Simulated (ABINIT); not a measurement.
An input for ABINIT 10.8.3 (RbPbCl3 (Pm-3m)):

```
acell 3*1.0 Angstrom
rprim 
  5.723076000000 0.000000000000 0.000000000000
  0.000000000000 5.723076000000 0.000000000000
  0.000000000000 0.000000000000 5.723076000000
ntypat 3
znucl 37 82 17
natom 5
typat 1 2 3 3 3
xred 
  0.500000000000 0.500000000000 0.500000000000
  -0.000000000000 -0.000000000000 -0.000000000000
  0.500000000000 -0.000000000000 -0.000000000000
  -0.000000000000 0.500000000000 -0.000000000000
  -0.000000000000 -0.000000000000 0.500000000000
pp_dirpath "pseudos"
pseudos "Rb.upf, Pb.upf, Cl.upf"
ecut 24
ngkpt 2 2 2
nshiftk 1
shiftk 0 0 0
kptopt 1
chksymbreak 0
istwfk *1
occopt 1
irdwfk 1
optdriver 3
nband 113
ecuteps 1.6
inclvkb 2
awtr 1
symchi 1
gwcalctyp 1
nfreqre 0
nfreqim 8
gwrpacorr 1
indata_prefix "in"
outdata_prefix "out"
tmpdata_prefix "tmp"
```

```sh
OMP_NUM_THREADS=1 mpirun -n 4 abinit run.abi > log
```

**Question.** How long will it take on 4 MPI ranks of Arm Neoverse V2, shared host, and how much memory?

It took 19 s; on shared hardware allow 9.7 s to 39 s. Peak host memory was 0.87 GiB.

[Paths, hosts, dates, memory and timing lines, banners, echoed tables and standing remarks are left out of the program output.]

[Logs are printed without paths, hosts, clocks, repeated set-up lines and the standing remarks that a program may print on its own settings, such as how far it seeks lower states.]

[Runs of the session that timed out or met a known fault of the program may be left out.]

[Hosts, paths, dates, database ids (printed as entryN), source tags and the programs' standing remarks are cut or masked in the printed files.]

[G0W0 gaps are taken among the corrected bands and points alone; a level outside them can change the order at an edge.]

[Where the unnamed code stands beside ABINIT at settings called matched, ABINIT's density can come from a denser mesh and the files from another edition; pairs whose starting gaps differed by over 0.03 eV were left out, so agreement reads better than it is.]
